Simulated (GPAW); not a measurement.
**How Mn2ZnAs2 absorbs and reflects light**

Aim: the dielectric function of Mn2ZnAs2, and the optical constants that follow from it.

Method: DFT, RPBE, plane-wave PAW (GPAW data sets), scalar-relativistic, RPA, optical limit, in GPAW 26.7.0.

Most raw output is cut from this account.

### Step 1. Set-up

Symmetry: P-3m1, No. 164, trigonal system. Conventional cell: a = 4.099 Å, b = 4.099 Å, c = 6.572 Å, α = 90.00°, β = 90.00°, γ = 120.00°. Nearest to As lie 4 Mn at 2.53 to 2.62 Å and 3 Zn at 2.82 Å. Nearest to Zn lie 6 As at 2.82 Å. Nearest to Mn lie 4 As at 2.53 to 2.62 Å. Farther neighbours are not listed.

Structure file:

```cif
data_structure
_symmetry_space_group_name_H-M 'P 1'
_symmetry_Int_Tables_number 1
_cell_length_a 4.0990
_cell_length_b 4.0990
_cell_length_c 6.5720
_cell_angle_alpha 90.000
_cell_angle_beta 90.000
_cell_angle_gamma 120.000
_cell_volume 95.63
loop_
_atom_site_label
_atom_site_type_symbol
_atom_site_fract_x
_atom_site_fract_y
_atom_site_fract_z
_atom_site_occupancy
As1 As 0.66667 0.33333 0.23207 1
As2 As 0.33333 0.66667 0.76793 1
Zn3 Zn 0.00000 0.00000 0.00000 1
Mn4 Mn 0.66667 0.33333 0.63056 1
Mn5 Mn 0.33333 0.66667 0.36944 1
```

### Step 2. Ground state

First the ground state: is it a metal or has it a gap?

This step: DFT, RPBE, plane-wave PAW (GPAW data sets), scalar-relativistic, ground state (GPAW 26.7.0).

Input file gs.py:

```python
from ase import Atoms
from ase.dft.bandgap import bandgap
from gpaw import GPAW, PW, FermiDirac

atoms = Atoms(['As', 'As', 'Zn', 'Mn', 'Mn'],
              cell=[[4.098999999993, 0.000000000000, 0.000000000000],
                    [-2.049499999996, 3.549838130106, 0.000000000000],
                    [0.000000000000, 0.000000000000, 6.572000000000]],
              scaled_positions=[[0.666666666667, 0.333333333333, 0.232070000000],
                                [0.333333333333, 0.666666666667, 0.767930000000],
                                [0.000000000000, 0.000000000000, 0.000000000000],
                                [0.666666666667, 0.333333333333, 0.630560000000],
                                [0.333333333333, 0.666666666667, 0.369440000000]],
              pbc=[True, True, True])
atoms.set_initial_magnetic_moments([0.0, 0.0, 0.0, 4.0, 4.0])
atoms.calc = GPAW(mode=PW(500), xc='RPBE', kpts={'size': (6, 6, 4), 'gamma': True},
                  occupations=FermiDirac(0.05), maxiter=150, txt='gs.txt')
print('energy (eV)', atoms.get_potential_energy())
print('Fermi level (eV)', atoms.calc.get_fermi_level())
print('valence electrons', atoms.calc.get_number_of_electrons())
print('gap (eV)', bandgap(atoms.calc, output=None)[0])
print('direct gap (eV)', bandgap(atoms.calc, direct=True, output=None)[0])
print('moments', atoms.get_magnetic_moments().round(3).tolist())
atoms.calc.write('gs.gpw')
```

Started as:

```bash
$ OMP_NUM_THREADS=1 python gs.py
```

It took 2 min on 1 thread of Arm Neoverse V2, shared host; peak memory 0.27 GiB.

Numbers from this step:

```
energy       : -27.43 eV
Fermi energy : 6.342 eV
electrons    : 52
site moments : -0.06, -0.06, 0.051, 3.537, 3.537 μB
```

There are states at the Fermi level within the smearing, so the occupations stay smeared and the carriers get a Drude term.

### Step 3. Bands for the response

The response needs many more empty bands than the density does.

This step: DFT, RPBE, plane-wave PAW (GPAW data sets), scalar-relativistic, bands at fixed density (GPAW 26.7.0).

Input file nscf.py:

```python
from ase.dft.bandgap import bandgap
from gpaw import GPAW, FermiDirac

calc = GPAW('gs.gpw').fixed_density(kpts={'size': (12, 12, 6), 'gamma': True}, nbands=65, convergence={'bands': 59},
                                    occupations=FermiDirac(0.05), txt='nscf.txt')
print('gap (eV)', bandgap(calc, output=None)[0])
print('direct gap (eV)', bandgap(calc, direct=True, output=None)[0])
print('top band over the Fermi level (eV)', min(calc.get_eigenvalues(kpt=k)[58] for k in range(len(calc.get_ibz_k_points()))) - calc.get_fermi_level())
calc.write('full.gpw', mode='all')
```

Started as:

```bash
$ OMP_NUM_THREADS=1 python nscf.py
```

Wall time 14 min (1 thread); peak memory 0.79 GiB.

### Step 4. Dielectric function, RPA

Local fields let the induced charge screen the field inside the cell, which as a rule lowers ε, most along directions where the density is uneven.

This step: DFT, RPBE, plane-wave PAW (GPAW data sets), scalar-relativistic, RPA, optical limit (GPAW 26.7.0).

Input file df.py:

```python
from gpaw.response.df import DielectricFunction

df = DielectricFunction('full.gpw', frequencies={'type': 'nonlinear', 'domega0': 0.03, 'omega2': 8},
                        ecut=50,
                        eta=0.1,
                        nbands=59,
                        rate=0.05,
                        txt='df.txt')
for direction in ['x', 'z']:
    df.get_dielectric_function(xc='RPA', direction=direction, filename=f'df_{direction}.csv')
```

Started as:

```bash
$ OMP_NUM_THREADS=1 python df.py
```

It took 3.3 min on 1 thread; peak memory 0.54 GiB.

Some rows of df_x.csv (energy; Re and Im without local fields; Re and Im with them):

```text
0.000000, 5264.576401, -0.000000, 5263.381896, -0.000000
0.555532, -22.682759, 44.101459, -24.298979, 43.990010
1.143969, -1.920313, 19.012801, -3.368351, 18.259710
1.768324, 2.752455, 13.846439, 1.689990, 12.589749
2.431988, 0.624510, 13.277394, 0.333099, 12.314848
3.138794, 3.310422, 12.415440, 3.030637, 10.720247
3.893091, 1.172334, 12.175043, 1.631568, 10.752611
4.699832, -3.038343, 9.276654, -2.308942, 8.972118
5.564682, -1.904183, 5.515218, -1.723553, 5.330802
6.494155, -2.994484, 5.116418, -2.736273, 5.056851
7.495775, -2.348327, 3.232118, -2.234409, 3.146210
8.578281, -1.615358, 2.159325, -1.570761, 1.962331
9.751884, -1.349534, 1.932692, -1.085788, 1.789937
11.028587, -0.944525, 1.331316, -0.784233, 1.241230
12.422601, -0.751765, 0.890953, -0.568879, 0.903222
13.950874, -0.385961, 0.603334, -0.254973, 0.642797
15.633783, -0.068758, 0.475192, -0.008461, 0.498938
17.496047, 0.064689, 0.384138, 0.155865, 0.409617
19.567954, 0.190913, 0.268089, 0.280982, 0.343845
```

Sum at mesh points, not converged in k. Table of Im ε by photon energy; read off at these points:

| photon energy (eV) | E ∥ x | E ∥ z |
| --- | --- | --- |
| 0.5 | 49.2 | 59.8 |
| 1.0 | 18.6 | 25.1 |
| 1.5 | 13.2 | 15.3 |
| 2.0 | 12.7 | 14.7 |
| 2.5 | 11.4 | 10.6 |
| 3.0 | 9.76 | 10.2 |
| 3.5 | 10.2 | 11.3 |
| 4.0 | 11.0 | 10.6 |
| 4.5 | 9.60 | 8.35 |
| 5.0 | 7.69 | 6.28 |
| 5.5 | 5.32 | 5.95 |
| 6.0 | 5.93 | 5.86 |
| 6.5 | 5.03 | 4.89 |
| 7.0 | 3.97 | 3.89 |
| 7.5 | 3.14 | 3.34 |
| 8.0 | 2.50 | 2.66 |
| 8.5 | 2.01 | 2.54 |
| 9.0 | 1.89 | 2.14 |
| 9.5 | 1.89 | 1.73 |
| 10.0 | 1.61 | 1.48 |
| 10.5 | 1.44 | 1.28 |
| 11.0 | 1.24 | 1.12 |
| 11.5 | 1.14 | 1.07 |
| 12.0 | 1.02 | 1.02 |
| 12.5 | 0.883 | 0.852 |
| 13.0 | 0.795 | 0.784 |
| 13.5 | 0.723 | 0.795 |
| 14.0 | 0.639 | 0.636 |
| 14.5 | 0.588 | 0.636 |
| 15.0 | 0.554 | 0.562 |
| 15.5 | 0.507 | 0.512 |
| 16.0 | 0.473 | 0.487 |
| 16.5 | 0.437 | 0.467 |
| 17.0 | 0.432 | 0.462 |
| 17.5 | 0.409 | 0.419 |
| 18.0 | 0.389 | 0.355 |
| 18.5 | 0.388 | 0.348 |
| 19.0 | 0.364 | 0.339 |
| 19.5 | 0.346 | 0.326 |

Values under 1 per cm are given as 1; sum at mesh points, not converged in k. The absorption coefficient by photon energy:

```
photon energy (eV)  E ∥ x (1/cm)  E ∥ z (1/cm)
             0.492         3.4e5         3.2e5
             1.010         3.9e5         4.0e5
             1.486         4.0e5         3.9e5
             1.985         4.6e5         5.3e5
             2.508         6.0e5         5.6e5
             3.018         5.8e5         6.2e5
             3.510         7.4e5         7.9e5
             3.980         9.1e5         9.4e5
             4.516         1.1e6         1.1e6
             4.981         1.2e6         1.0e6
             5.515         1.1e6         1.1e6
             6.021         1.2e6         1.2e6
             6.494         1.4e6         1.3e6
             6.985         1.4e6         1.3e6
             7.496         1.3e6         1.3e6
             8.026         1.3e6         1.3e6
             8.516         1.3e6         1.3e6
             9.023         1.2e6         1.3e6
             9.483         1.2e6         1.3e6
            10.026         1.3e6         1.3e6
            10.519         1.2e6         1.2e6
            11.029         1.2e6         1.2e6
            11.479         1.2e6         1.1e6
            12.023         1.2e6         1.1e6
            12.504         1.1e6         1.1e6
            13.000         1.1e6         1.0e6
            13.512         1.0e6         1.1e6
            14.040         9.6e5         9.5e5
            14.493         9.2e5         9.3e5
            14.960         8.9e5         9.1e5
            15.536         8.1e5         8.0e5
            16.031         7.7e5         7.7e5
            16.541         7.1e5         7.4e5
            16.959         6.8e5         7.5e5
            17.496         6.7e5         7.0e5
            18.049         6.2e5         6.0e5
            18.504         6.1e5         5.6e5
            18.969         6.0e5         5.7e5
            19.447         5.7e5         5.3e5
```

The loss function −Im 1/ε at q → 0 has structure finer than the step of the table below, so its rows give means over 1 eV, whole bins alone (the curve runs from 0.305 to 19.6 eV). Peaks (eV: height): E ∥ x 16.5: 2.21; E ∥ z 17.8: 2.33.

Sum at mesh points, not converged in k. Loss function −Im 1/ε at q → 0 against energy loss; means over each step:

| energy loss (eV) | E ∥ x | E ∥ z |
| --- | --- | --- |
| 1 | 0.0416 | 0.0407 |
| 2 | 0.0766 | 0.0708 |
| 3 | 0.0955 | 0.0903 |
| 4 | 0.0946 | 0.0923 |
| 5 | 0.120 | 0.141 |
| 6 | 0.158 | 0.160 |
| 7 | 0.179 | 0.191 |
| 8 | 0.239 | 0.251 |
| 9 | 0.364 | 0.304 |
| 10 | 0.428 | 0.409 |
| 11 | 0.553 | 0.588 |
| 12 | 0.708 | 0.762 |
| 13 | 0.972 | 1.02 |
| 14 | 1.35 | 1.33 |
| 15 | 1.76 | 1.72 |
| 16 | 2.09 | 2.00 |
| 17 | 2.10 | 2.08 |
| 18 | 1.98 | 2.19 |
| 19 | 1.82 | 1.84 |

Sum at mesh points, not converged in k. Table of Im ε, E ∥ x by photon energy; read off at these points:

```csv
photon energy (eV),without local fields,with local fields
1.0,19.2,18.6
2.0,14.0,12.7
3.0,11.1,9.76
3.2,12.6,11.0
4.0,12.3,11.0
5.0,7.79,7.69
6.0,6.24,5.93
7.0,4.03,3.97
8.0,2.56,2.50
9.0,2.13,1.89
10.0,1.67,1.61
11.0,1.33,1.24
12.0,1.05,1.02
13.0,0.783,0.795
14.0,0.597,0.639
15.0,0.493,0.554
16.0,0.459,0.473
17.0,0.434,0.432
18.0,0.370,0.389
19.0,0.307,0.364
```

Sum at mesh points, not converged in k. Table of reflectivity at normal incidence by photon energy; read off at these points:

```
photon energy (eV)  E ∥ x (%)  E ∥ z (%)
              0.50       78.3       73.9
              1.00       63.4       61.9
              1.50       47.3       47.3
              2.00       43.3       47.5
              2.50       44.1       41.5
              3.00       37.2       38.9
              3.50       39.4       41.7
              4.00       42.5       43.6
              4.50       44.8       48.1
              5.00       47.3       42.6
              5.22       48.1       41.4
              5.50       42.2       38.8
              6.00       39.0       40.7
              6.50       46.7       44.2
              7.00       47.6       42.6
              7.50       45.9       45.5
              8.00       48.8       45.8
              8.50       44.5       39.9
              9.00       38.8       43.2
              9.50       37.3       42.8
             10.00       39.4       42.6
             10.50       37.7       40.7
             11.00       36.0       38.0
             11.50       36.1       34.5
             12.00       34.4       33.4
             12.50       34.5       32.3
             13.00       32.5       30.0
             13.50       30.6       28.7
             14.00       28.6       28.1
             14.50       26.2       24.2
             15.00       24.1       24.9
             15.50       21.5       20.2
             16.00       19.5       18.7
             16.50       16.9       16.5
             17.00       13.9       15.6
             17.50       13.8       15.3
             18.00       11.2       13.1
             18.50       10.0       10.4
             19.00       10.2       10.2
             19.50       9.11       8.42
```

At chosen wavelengths:

```
wavelength (nm)   n x    k x  R (%) x   1/α x   n z    k z  R (%) z   1/α z
           1550  3.24  5.150     70.9   24 nm  3.85  4.377     63.9   28 nm
            800  2.61  2.517     46.1   25 nm  2.96  2.528     46.4   25 nm
            532  2.76  2.434     45.0   17 nm  2.53  2.441     45.0   17 nm
            450  2.40  1.931     37.2   19 nm  2.64  2.087     40.0   17 nm
            405  2.61  1.918     37.5   17 nm  2.54  2.017     38.8   16 nm
            308  2.39  2.279     42.7   11 nm  2.27  2.321     43.5   11 nm
            193  1.26  2.064     46.1  7.4 nm  1.26  1.983     44.2  7.7 nm
```

A polished face would reflect 44 % of daylight and look faintly yellow-green (CIE x = 0.322, y = 0.345 under D65).

### Step 5. Summary of results

What this shows: At this level (RPBE, RPA) Mn2ZnAs2 is a metal. The mesh is too coarse to trust the carriers' weight, the reflectivity or the colour to better than tens of per cent. A polished face would reflect 44 % of daylight and look faintly yellow-green (CIE x = 0.322, y = 0.345 under D65). The carriers' damping of 0.05 eV is typed, not computed; it shapes the response at the lowest energies. The magnetic state comes from one start and need not be the lowest. The curves end at 20 eV, about where the summed bands run out. In this version of GPAW the matrix elements of the optical limit are incomplete, which can lower ε − 1 by up to a tenth where first-row anions or d states rule, and shift it by more in d metals. GPAW's carrier term has the form −ωp²/(ω + i·rate)², which damps like twice the rate and fails at low energy, so the curves leave the lowest energies out. The sum runs over mesh points 0.16 Å⁻¹ apart with no interpolation, so peaks are partly noise of the mesh, and the Drude plasma energy, a sum over the Fermi surface, isn't converged.

[Machine, clock and banner lines and Python warnings are left out of the logs.]

[Logs are printed without paths, hosts, clocks, repeated set-up lines and the standing remarks that a program may print on its own settings, such as how far it seeks lower states.]

[Hosts, paths, dates, database ids (printed as entryN), source tags and the programs' standing remarks are cut or masked in the printed files.]
